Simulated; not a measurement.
# GdCd2: exchange against strain, a fit and a prediction

How does one exchange coupling of GdCd2 follow strain? One row of the series is withheld as a test of the fit.

Main program and level: unnamed code; PBEsol with U = 6 eV on Gd f; plane-wave spin-polarised DFT, collinear, default PAW files, exchange couplings from one run's states.

**1. The structure**

The structure is hexagonal, space group P6/mmm (No. 191). Conventional cell: a = 4.965 Å, b = 4.965 Å, c = 3.481 Å, α = 90.00°, β = 90.00°, γ = 120.00°. Nearest to Gd lie 12 Cd at 3.35 Å and 2 Gd at 3.48 Å. Nearest to Cd lie 3 Cd at 2.87 Å and 6 Gd at 3.35 Å. Farther neighbours are not listed.

**2. The reference run**

input.yaml

```yaml
crystal:
  lattice:
    - [4.9646396048, 0.0, 0.0]
    - [-2.4823198024, 4.2995040184, 0.0]
    - [0.0, 0.0, 3.4808024]
  atoms:
    - { symbol: Gd, position: [0.0, 0.0, 0.0], spin: 7.3 }
    - { symbol: Cd, position: [0.66666667, 0.33333333, 0.5] }
    - { symbol: Cd, position: [0.33333333, 0.66666667, 0.5] }
magnetization:
  spin_polarized: true
kpoints:
  mp_grid: { grid: [10, 10, 12] }
  band_path:
    path:
      - [0.0, 0.0, 0.0]
      - [0.5, 0.0, 0.0]
      - [0.3333333333, 0.3333333333, 0.0]
      - [0.0, 0.0, 0.0]
      - [0.0, 0.0, 0.5]
      - [0.5, 0.0, 0.5]
      - [0.3333333333, 0.3333333333, 0.5]
    npoints: 11
hamiltonian:
  xc: pbesol
  hubbard:
    sites: [{ species: Gd, l: f, u_eff: 6.0 }]
    projectors: ortho-atomic
scf:
  occupations: { method: fermi_dirac, width: 0.1 }
  lower_state_search: "off"
output:
  write_bands: true
  eigenstates:
    nscf_kmesh: { grid: [10, 10, 12] }
    top_band: c87
    exchange_couplings: { magnetic: [{ species: Gd }] }
checkpoint:
  read: ground.run
```

Run with:

```
$ dft run input.yaml --threads 4 --pin off --max-ram 8192MiB --backend cpu --events-out ev --progress --plain --runs-dir out
```

Numbers of over 12 decimals in the logs are rounded to 6 here.

The log of the run:

```text
[...]
k-point 1 ↑: bands = [... 25 lower, 5.3511, 5.3811, 5.5178, 5.5178, 6.3406, 12.6716, 12.6716, 13.0758, ... 7 higher]
  k-point 2 ↑: bands = [... 25 lower, 5.3330, 5.4492, 5.4985, 5.4985, 6.6749, 12.9940, 12.9940, 13.4440, ... 7 higher]
  k-point 97 ↓: bands = [... 25 lower, 13.3782, 13.9506, 16.2870, 16.3178, 16.3375, 16.3712, 16.4196, 16.5064, ... 7 higher]
Occupation matrices written to <dir>
[key lines of the parts left out:]
SCF converged after 2 iterations
Magnetization: 7.6577 μB (32.8288 up, 25.1712 down)
Free energy (F): -25597.037057 eV
Fermi energy:    13.692785 eV
```

It took 10 min on 4 threads of Arm Neoverse V1, shared host; peak memory 3.2 GiB; 41 min of CPU time.

The state is ferromagnetic, the couplings are taken by the formula for constrained moments, and E = −Σ J_ij e_i·e_j over ordered pairs of unit vectors. The series follows the Gd–Gd pairs at 3.48 Å that are the strongest in this run. The other runs scale the cell and the atoms with it by 1 + ε, without relaxing, and converge the same order anew.

**3. The series**

| strain ε (%) | J (meV) | mean-field temperature (K) | largest moment (μB) | cheapest rotation on the mesh | gap |
| --- | --- | --- | --- | --- | --- |
| -4 | 8.318 | 150 | 7.29 | not negative | none |
| -2 | ? | ? | ? | ? | ? |
| 0 | 7.144 | 143 | 7.32 | not negative | none |
| +2 | 6.644 | 140 | 7.34 | not negative | none |

The cheapest rotation is the lowest energy of a small turn of the moments; a negative one marks a state that is not the lowest by its couplings. Wanted: J at strain ε = -2 %.

**4. The fit**

J is a net of several terms, and no law is assured; as a first guess try a power of the distance, |J| ∝ d^(−n), a straight line of ln|J| against ln(1 + ε): ln|J| = a + b ln(1 + ε), with n = −b.

| x = ln(1 + ε) | y = ln\|J\| | x − x̄ | y − ȳ | fit |
| --- | --- | --- | --- | --- |
| -0.04082 | 2.118 | -0.0338 | 0.126 | 2.118 |
| 0 | 1.966 | 0.00701 | -0.0265 | 1.967 |
| 0.01980 | 1.894 | 0.0268 | -0.0991 | 1.893 |

With x̄ = -0.007006 and ȳ = 1.993, least squares gives b = Σ(x − x̄)(y − ȳ)/Σ(x − x̄)² = -3.710 and a = ȳ − b x̄ = 1.967. At x = -0.02020 the line gives y = 2.042, so J = 7.70 meV.

**5. Outcome**

| Property | Result |
| --- | --- |
| J predicted by the fit | 7.70 meV |
| J of the withheld run | 7.70 meV |
| mean-field temperature of the withheld run | 147 K |
| largest moment of the withheld run | 7.30 μB |
| its cheapest rotation and gap | not negative, none |

In words: The fit predicts 7.70 meV, and the withheld run gave 7.70 meV: a miss of under 1 %. The line holds the rows used within 1 % of J. The mean exponent is n = 3.7; between neighbouring rows it runs from 3.7 to 3.7. In 4 of the 4 runs the program gave no Tyablikov temperature (unstable interpolation and mean unsettled).

To bear in mind: Computed site moments are counted inside spheres whose size follows the cell. Atoms were strained with the cell and not relaxed. Couplings of f moments are uncertain: rigid ones can be several times the constrained ones, and both can miss. Temperatures are mean-field values for classical spins, which lie above the model's own transition. Against total energies, these couplings put the other orders at 10 meV («antiferro q=(0,1/2,0) +−», self-consistent 9.0), 31 meV («antiferro q=(0,1/2,1/2) +−», self-consistent 38) and 38 meV («antiferro q=(0,0,1/2) +−», self-consistent 45) a magnetic atom above «ferro +» (free energies at a smearing of 0.1 eV; pairs out to 11.1 Å, the last 1 Å of which moves the sums by up to 3.6 meV; q in fractions of the reciprocal vectors of the smallest cell). The cell is a computed entry of a database, at its computed volume; whether it is the phase that this substance takes at low temperature was not checked, so the results belong to this structure alone. The program's own search for lower states was off in the run that this rests on. The 4f shell is half filled, so it carries no orbital moment to first order.

[Logs and program files are shortened in this print: banners, set-up blocks, solver, clock and traceback lines can be left out without a mark of their own.]

[Logs are printed without paths, hosts, clocks, repeated set-up lines and the standing remarks that a program may print on its own settings, such as how far it seeks lower states.]

[Hosts, paths, dates, database ids (printed as entryN), source tags and the programs' standing remarks are cut or masked in the printed files.]

[Where a cell is said to come from a database of computed structures, the database is the Materials Project.]
